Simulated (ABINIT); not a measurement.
# GaS (P6_3/mmc): G0W0 on several meshes in ABINIT

Wanted: mesh dependence and cost of G0W0 for GaS (P6_3/mmc).

Program: ABINIT 10.8.3. Level of theory: PBE and many-body steps on it, plane waves. Results are calculated unless marked as measured.

### Step 1. The starting structure

The structure is hexagonal, space group P6_3/mmc (No. 194). The conventional cell has a = 3.585 Å, b = 3.585 Å, c = 15.500 Å, α = 90.00°, β = 90.00°, γ = 120.00°. Nearest to Ga lie 3 S at 2.34 Å and 1 Ga at 2.48 Å. Nearest to S lie 3 Ga at 2.34 Å. Farther neighbours and most contacts between anions are not listed.

The cell and positions come from the Crystallography Open Database and are kept as given unless a step says otherwise.

### Step 2. Empty states on the mesh, 3×3×1 mesh, 498 bands

This step: ABINIT 10.8.3; DFT, PBE, plane waves, norm-conserving pseudopotentials.

The sums over transitions need many empty states on a uniform mesh; this step solves for them.

Input file run.abi:

```
acell 3*1.0 Angstrom
rprim 
  3.585000000019 -0.000000000004 0.000000000000
  -1.792500000006 3.104701072586 0.000000000000
  0.000000000000 0.000000000000 15.500000000000
ntypat 2
znucl 31 16
natom 8
typat 1 1 1 1 2 2 2 2
xred 
  0.333333333333 0.666666666667 0.170000000000
  0.666666666667 0.333333333333 0.670000000000
  0.333333333333 0.666666666667 0.330000000000
  0.666666666667 0.333333333333 0.830000000000
  0.333333333333 0.666666666667 0.600000000000
  0.666666666667 0.333333333333 0.100000000000
  0.333333333333 0.666666666667 0.900000000000
  0.666666666667 0.333333333333 0.400000000000
pp_dirpath "pseudos"
pseudos "Ga.upf, S.upf"
ecut 45
ngkpt 3 3 1
nshiftk 1
shiftk 0 0 0
kptopt 1
chksymbreak 0
iscf -2
irdden 1
istwfk *1
nband 498
nbdbuf 44
tolwfr 1e-09
nstep 60
prtvol 0
indata_prefix "in"
outdata_prefix "out"
tmpdata_prefix "tmp"
```

Launch:

```sh
OMP_NUM_THREADS=2 mpirun -n 3 abinit run.abi > log
```

Numbers of over 12 decimals in the logs are rounded to 6 here.

The program printed:

```text
.Version 10.8.3 of ABINIT. v10.8.2 released Aug 2026.

 Symmetries : space group P6_3/m m c (#194); Bravais hP (primitive hexag.)
[... echo of the input left out ...]
== DATASET  1 ==================================================================
-   mpi_nproc: 3, omp_nthreads: 2 (-1 if OMP is not activated)

--- !DatasetInfo
iteration_state: {dtset: 1, }
dimensions: {natom: 8, nkpt: 3, mband: 498, nsppol: 1, nspinor: 1, nspden: 1, mpw: 16842, }
cutoff_energies: {ecut:  45.0, pawecutdg:  -1.0, }
[...]
3.82167    3.82167    3.83188    3.84003    3.84913    3.85009    3.87095    3.87100
   3.87476    3.87836    3.87840    3.87874    3.87883    3.88582    3.89686    3.90562
   3.90774    3.94141
 prteigrs : prtvol=0 or 1, do not print more k-points.

== END DATASET(S) ==============================================================
================================================================================

 -outvars: echo values of variables after computation  --------
            nband         498
             nkpt           3
          spgroup         194
 [... the other variables as echoed above ...]

 Calculation completed.
```

The job ended after 6.1 min (3 MPI ranks of Arm Neoverse V2, shared host; peak memory 0.95 GiB; 30 min of CPU time).

This step gave:

```yaml
gap: 1.643 eV
k_of_the_valence_top: 0, 0, 0
k_of_the_conduction_bottom: 0, 0, 0
least_direct_gap: 1.643 eV
k_points_computed: 3
lowest_point_of_the_top_converged_band_above_the_valence_top: 91.8931 eV
```

On this mesh the gap is 1.643 eV.

The density comes from a self-consistent run that is not shown.

### Step 3. Screening, 3×3×1 mesh, 133 bands, screening to 50.9 eV

The RPA dielectric matrix is built and inverted for each q.

This step: RPA screening on PBE, plane waves, norm-conserving pseudopotentials.

Changes to run.abi since step 2:

```diff
@@ -26,10 +26,11 @@
 chksymbreak 0
-iscf -2
-irdden 1
 istwfk *1
-nband 498
-nbdbuf 44
-tolwfr 1e-09
-nstep 60
-prtvol 0
+occopt 1
+irdwfk 1
+optdriver 3
+nband 133
+ecuteps 1.87
+inclvkb 2
+awtr 1
+symchi 1
 indata_prefix "in"
```

Launch:

```sh
OMP_NUM_THREADS=1 mpirun -n 8 abinit run.abi > log
```

The program printed:

```text
.Version 10.8.3 of ABINIT. v10.8.2 released Aug 2026.

 Symmetries : space group P6_3/m m c (#194); Bravais hP (primitive hexag.)
[... echo of the input left out ...]
== DATASET  1 ==================================================================
-   mpi_nproc: 8, omp_nthreads: 1 (-1 if OMP is not activated)

--- !DatasetInfo
iteration_state: {dtset: 1, }
dimensions: {natom: 8, nkpt: 3, mband: 133, nsppol: 1, nspinor: 1, nspden: 1, mpw: 16842, }
cutoff_energies: {ecut:  45.0, pawecutdg:  -1.0, }
electrons: {nelect:   1.08000000E+02, charge:   0.00000000E+00, occopt:   1.00000000E+00, tsmear:   1.00000000E-02, }

 SCREENING: Calculation of the susceptibility and dielectric matrices

 Based on a program developped by R.W. Godby, V. Olevano, G. Onida, and L. Reining.
 Incorporated in ABINIT by V. Olevano, G.-M. Rignanese, and M. Torrent.
.Using double precision arithmetic ; gwpc =  8

[... cell and pseudopotentials left out ...]
--------------------------------------------------------------------------------

 ==== K-mesh for the wavefunctions ====
 Number of points in the irreducible wedge :     3
[... list of points left out ...]
 Together with 24 symmetry operations and time-reversal symmetry
 yields     9 points in the full Brillouin Zone.

 ==== Q-mesh for the screening function ====
 Number of points in the irreducible wedge :     3
[... list of points left out ...]
 Together with 24 symmetry operations and time-reversal symmetry
 yields     9 points in the full Brillouin Zone.

 setmesh: FFT mesh size selected  =    24x   24x  108
          total number of points  =        62208

 vcoul_init : cutoff-mode = AUXILIARY_FUNCTION
 q-points for optical limit:   1
     1)      0.000010    0.000020    0.000030

- screening: taking advantage of time-reversal symmetry
- Maximum band index for partially occupied states nbvw = 54
- Remaining bands to be divided among processors   nbcw = 79
- Number of bands treated by each node ~9

 Number of electrons calculated from density =  108.0000; Expected =  108.0000
 average of density, n =  0.092766
 r_s =    1.3704
 omega_plasma =   29.3798 [eV]

 calculating chi0 at frequencies [eV] :
  1    0.000000E+00    0.000000E+00
  2    0.000000E+00    2.937980E+01

--------------------------------------------------------------------------------
  q-point number  1        q = ( 0.000000, 0.000000, 0.000000) [r.l.u.]
--------------------------------------------------------------------------------
[... chi0 elements left out ...]
 For q-point:  0.000010 0.000020 0.000030
  dielectric constant =   9.8702
  dielectric constant without local fields =  11.0276

  Average fulfillment of the sum rule on Im[epsilon] for q-point    1 :     30.83  [%]
[... wings left out ...]
  q-point number  2        q = ( 0.333333, 0.000000, 0.000000) [r.l.u.]
--------------------------------------------------------------------------------
[... chi0 elements left out ...]
  Average fulfillment of the sum rule on Im[epsilon] for q-point    2 :     28.75  [%]

 [... 1 further q-points ...]
```

Run time: 41 s. Hardware: 8 MPI ranks; peak memory 3.8 GiB.

This step gave:

* ε∞ with local fields, on this mesh, along the program's q direction: 9.870
* the same without local fields: 11.03
* plasma frequency: 29.38 eV
* plane waves in the screening matrix: 139

Local fields lower ε∞ by 10 %. On a Γ-centred mesh this coarse the value itself is usually too large, while a short band sum pulls it down.

### Step 4. 3×3×1

The self-energy is evaluated for the states that the input lists, and the levels follow from it, in one-shot runs by the linearised quasiparticle equation.

This step: G0W0 on PBE, plane waves, norm-conserving pseudopotentials.

Changes to run.abi since step 3:

```diff
@@ -29,8 +29,15 @@
 irdwfk 1
-optdriver 3
+optdriver 4
 nband 133
+gwcalctyp 0
+ecutsigx 45
+symsigma 1
+nkptgw 1
+kptgw 
+  0.0000000000 0.0000000000 0.0000000000
+bdgw 
+  52 56
 ecuteps 1.87
-inclvkb 2
-awtr 1
-symchi 1
+irdscr 1
+ppmodel 1
 indata_prefix "in"
```

The program printed:

```text
.Version 10.8.3 of ABINIT. v10.8.2 released Aug 2026.

 Symmetries : space group P6_3/m m c (#194); Bravais hP (primitive hexag.)
[... echo of the input left out ...]
== DATASET  1 ==================================================================
-   mpi_nproc: 8, omp_nthreads: 1 (-1 if OMP is not activated)

--- !DatasetInfo
iteration_state: {dtset: 1, }
dimensions: {natom: 8, nkpt: 3, mband: 133, nsppol: 1, nspinor: 1, nspden: 1, mpw: 16842, }
cutoff_energies: {ecut:  45.0, pawecutdg:  -1.0, }
electrons: {nelect:   1.08000000E+02, charge:   0.00000000E+00, occopt:   1.00000000E+00, tsmear:   1.00000000E-02, }

 SIGMA: Calculation of the GW corrections

 Based on a program developped by R.W. Godby, V. Olevano, G. Onida, and L. Reining.
 Incorporated in ABINIT by V. Olevano, G.-M. Rignanese, and M. Torrent.
.Using double precision arithmetic ; gwpc =  8

[... cell and pseudopotentials left out ...]
--------------------------------------------------------------------------------

 ==== K-mesh for the wavefunctions ====
 Number of points in the irreducible wedge :     3
[... list of points left out ...]
 Together with 24 symmetry operations and time-reversal symmetry
 yields     9 points in the full Brillouin Zone.

 ==== Q-mesh for screening function ====
 Number of points in the irreducible wedge :     3
[... list of points left out ...]
 Together with 24 symmetry operations and time-reversal symmetry
 yields     9 points in the full Brillouin Zone.

 vcoul_init : cutoff-mode = AUXILIARY_FUNCTION
 q-points for optical limit:   1
     1)      0.000010    0.000020    0.000030
 setmesh: FFT mesh size selected  =    36x   36x  180
          total number of points  =       233280

 Number of electrons calculated from density =  108.0000; Expected =  108.0000
 average of density, n =  0.092766
 r_s =    1.3704
 omega_plasma =   29.3798 [eV]

 === KS Band Gaps ===
  >>>> For spin  1
   Minimum direct gap =   1.6429 [eV], located at k-point      :   0.0000  0.0000  0.0000
   Fundamental gap    =   1.6429 [eV], Top of valence bands at :   0.0000  0.0000  0.0000
                                       Bottom of conduction at :   0.0000  0.0000  0.0000
 SIGMA fundamental parameters:
 PLASMON POLE MODEL  1
 number of plane-waves for SigmaX                16751
 number of plane-waves for SigmaC and W            139
 number of plane-waves for wavefunctions         16751
 number of bands                                   133
 number of independent spin polarizations            1
 number of spinorial components                      1
 number of k-points in IBZ                           3
 number of q-points in IBZ                           3
 number of symmetry operations                      24
 number of k-points in BZ                            9
 number of q-points in BZ                            9
 number of frequencies for dSigma/dE                 9
 frequency step for dSigma/dE [eV]                0.25
 number of omega for Sigma on real axis              0
 max omega for Sigma on real axis  [eV]           0.00
 zcut for avoiding poles [eV]                     0.10

 EPSILON^-1 parameters (SCR file):
 dimension of the eps^-1 matrix on file            139
 dimension of the eps^-1 matrix used               139
 number of plane-waves for wavefunctions         16751
 number of bands                                   133
 number of q-points in IBZ                           3
 number of frequencies                               2
 number of real frequencies                          1
 number of imag frequencies                          1

 matrix elements of self-energy operator (all in [eV])

 Perturbative Calculation

--- !SelfEnergy_ee
iteration_state: {dtset: 1, }
kpoint     : [   0.000,    0.000,    0.000, ]
spin       : 1
KS_gap     :    1.643
QP_gap     :    2.709
Delta_QP_KS:    1.066
data: !SigmaeeData |
     Band     E0 <VxcDFT>   SigX SigC(E0)      Z dSigC/dE  Sig(E)    E-E0       E
       52   3.104 -14.314 -17.624   3.010   0.783  -0.278 -14.549  -0.235   2.869
       53   3.104 -14.314 -17.624   3.010   0.783  -0.278 -14.549  -0.235   2.869
       54   4.529 -13.445 -15.735   2.120   0.791  -0.264 -13.579  -0.134   4.395
       55   6.172 -12.608  -8.033  -3.416   0.805  -0.243 -11.676   0.932   7.104
       56   6.873 -12.992  -8.246  -3.463   0.799  -0.251 -11.967   1.025   7.898

== END DATASET(S) ==============================================================
================================================================================

 -outvars: echo values of variables after computation  --------
           etotal      0.0000000000E+00
            nband         133
             nkpt           3
          spgroup         194
 [... the other variables as echoed above ...]

 Calculation completed.
```

It took 6.5 s on 8 MPI ranks; peak memory 2.2 GiB; 51 s of CPU time.

Numbers from this step:

```
G0W0 gap on the points computed              : 2.709 eV
starting gap on the mesh                     : 1.643 eV
k of the valence top                         : 0, 0, 0
k of the conduction bottom                   : 0, 0, 0
Z at the valence top                         : 0.791
Z at the conduction bottom                   : 0.805
least direct G0W0 gap on the computed points : 2.709 eV
```

The gap on the mesh goes from 1.64 eV to 2.71 eV, a correction of +1.07 eV.

### Step 5. Empty states on the mesh, 6×6×1 mesh, 145 bands

This step: DFT, PBE, plane waves, norm-conserving pseudopotentials.

Changes to run.abi since step 4:

```diff
@@ -21,3 +21,3 @@
 ecut 45
-ngkpt 3 3 1
+ngkpt 6 6 1
 nshiftk 1
@@ -26,18 +26,10 @@
 chksymbreak 0
+iscf -2
+irdden 1
 istwfk *1
-occopt 1
-irdwfk 1
-optdriver 4
-nband 133
-gwcalctyp 0
-ecutsigx 45
-symsigma 1
-nkptgw 1
-kptgw 
-  0.0000000000 0.0000000000 0.0000000000
-bdgw 
-  52 56
-ecuteps 1.87
-irdscr 1
-ppmodel 1
+nband 145
+nbdbuf 12
+tolwfr 1e-09
+nstep 60
+prtvol 0
 indata_prefix "in"
```

Launch:

```sh
OMP_NUM_THREADS=1 mpirun -n 7 abinit run.abi > log
```

The program printed:

```text
.Version 10.8.3 of ABINIT. v10.8.2 released Aug 2026.

 Symmetries : space group P6_3/m m c (#194); Bravais hP (primitive hexag.)
[... echo of the input left out ...]
== DATASET  1 ==================================================================
-   mpi_nproc: 7, omp_nthreads: 1 (-1 if OMP is not activated)

--- !DatasetInfo
iteration_state: {dtset: 1, }
dimensions: {natom: 8, nkpt: 7, mband: 145, nsppol: 1, nspinor: 1, nspden: 1, mpw: 16842, }
cutoff_energies: {ecut:  45.0, pawecutdg:  -1.0, }
[...]
1.20024    1.25701    1.25701    1.27149    1.27149    1.27283    1.27283    1.28868
   1.28868    1.29203    1.30140    1.31993    1.34559    1.34566    1.35849    1.35885
   1.36816
 prteigrs : prtvol=0 or 1, do not print more k-points.

== END DATASET(S) ==============================================================
================================================================================

 -outvars: echo values of variables after computation  --------
            nband         145
             nkpt           7
          spgroup         194
 [... the other variables as echoed above ...]

 Calculation completed.
```

The job ended after 99 s (7 MPI ranks; peak memory 0.97 GiB).

Numbers from this step:

```
gap                                                           : 1.581 eV
k of the valence top                                          : 0, 0, 0
k of the conduction bottom                                    : 0.5, 0, 0
least direct gap                                              : 1.643 eV
k points computed                                             : 7
lowest point of the top converged band, above the valence top : 27.38 eV
```

On this mesh the gap is 1.581 eV.

### Step 6. Screening, 6×6×1 mesh, 133 bands, screening to 50.9 eV

This step: RPA screening on PBE, plane waves, norm-conserving pseudopotentials.

Changes to run.abi since step 5:

```diff
@@ -26,10 +26,11 @@
 chksymbreak 0
-iscf -2
-irdden 1
 istwfk *1
-nband 145
-nbdbuf 12
-tolwfr 1e-09
-nstep 60
-prtvol 0
+occopt 1
+irdwfk 1
+optdriver 3
+nband 133
+ecuteps 1.87
+inclvkb 2
+awtr 1
+symchi 1
 indata_prefix "in"
```

Launch:

```sh
OMP_NUM_THREADS=1 mpirun -n 8 abinit run.abi > log
```

The program printed:

```text
.Version 10.8.3 of ABINIT. v10.8.2 released Aug 2026.

 Symmetries : space group P6_3/m m c (#194); Bravais hP (primitive hexag.)
[... echo of the input left out ...]
== DATASET  1 ==================================================================
-   mpi_nproc: 8, omp_nthreads: 1 (-1 if OMP is not activated)

--- !DatasetInfo
iteration_state: {dtset: 1, }
dimensions: {natom: 8, nkpt: 7, mband: 133, nsppol: 1, nspinor: 1, nspden: 1, mpw: 16842, }
cutoff_energies: {ecut:  45.0, pawecutdg:  -1.0, }
electrons: {nelect:   1.08000000E+02, charge:   0.00000000E+00, occopt:   1.00000000E+00, tsmear:   1.00000000E-02, }

 SCREENING: Calculation of the susceptibility and dielectric matrices

 Based on a program developped by R.W. Godby, V. Olevano, G. Onida, and L. Reining.
 Incorporated in ABINIT by V. Olevano, G.-M. Rignanese, and M. Torrent.
.Using double precision arithmetic ; gwpc =  8

[... cell and pseudopotentials left out ...]
--------------------------------------------------------------------------------

 ==== K-mesh for the wavefunctions ====
 Number of points in the irreducible wedge :     7
[... list of points left out ...]
 Together with 24 symmetry operations and time-reversal symmetry
 yields    36 points in the full Brillouin Zone.

 ==== Q-mesh for the screening function ====
 Number of points in the irreducible wedge :     7
[... list of points left out ...]
 Together with 24 symmetry operations and time-reversal symmetry
 yields    36 points in the full Brillouin Zone.

 setmesh: FFT mesh size selected  =    24x   24x  108
          total number of points  =        62208

 vcoul_init : cutoff-mode = AUXILIARY_FUNCTION
 q-points for optical limit:   1
     1)      0.000010    0.000020    0.000030

- screening: taking advantage of time-reversal symmetry
- Maximum band index for partially occupied states nbvw = 54
- Remaining bands to be divided among processors   nbcw = 79
- Number of bands treated by each node ~9

 Number of electrons calculated from density =  108.0000; Expected =  108.0000
 average of density, n =  0.092766
 r_s =    1.3704
 omega_plasma =   29.3798 [eV]

 calculating chi0 at frequencies [eV] :
  1    0.000000E+00    0.000000E+00
  2    0.000000E+00    2.937980E+01

--------------------------------------------------------------------------------
  q-point number  1        q = ( 0.000000, 0.000000, 0.000000) [r.l.u.]
--------------------------------------------------------------------------------
[... chi0 elements left out ...]
 For q-point:  0.000010 0.000020 0.000030
  dielectric constant =   6.8796
  dielectric constant without local fields =   7.8607

  Average fulfillment of the sum rule on Im[epsilon] for q-point    1 :     30.83  [%]
[... wings left out ...]
  q-point number  2        q = ( 0.166667, 0.000000, 0.000000) [r.l.u.]
--------------------------------------------------------------------------------
[... chi0 elements left out ...]
  Average fulfillment of the sum rule on Im[epsilon] for q-point    2 :     31.64  [%]

 [... 5 further q-points ...]
```

It took 2.3 min on 8 MPI ranks; peak memory 6.3 GiB.

This step gave:

* ε∞ with local fields, on this mesh, along the program's q direction: 6.880
* the same without local fields: 7.861
* plasma frequency: 29.38 eV
* plane waves in the screening matrix: 139

(Part 1 of 2 ends here.)

[Paths, hosts, dates, memory and timing lines, banners, echoed tables and standing remarks are left out of the program output.]

[Logs are printed without paths, hosts, clocks, repeated set-up lines and the standing remarks that a program may print on its own settings, such as how far it seeks lower states.]

[Runs of the session that timed out or met a known fault of the program may be left out.]

[Hosts, paths, dates, database ids (printed as entryN), source tags and the programs' standing remarks are cut or masked in the printed files.]

[G0W0 gaps are taken among the corrected bands and points alone; a level outside them can change the order at an edge.]

[Where the unnamed code stands beside ABINIT at settings called matched, ABINIT's density can come from a denser mesh and the files from another edition; pairs whose starting gaps differed by over 0.03 eV were left out, so agreement reads better than it is.]
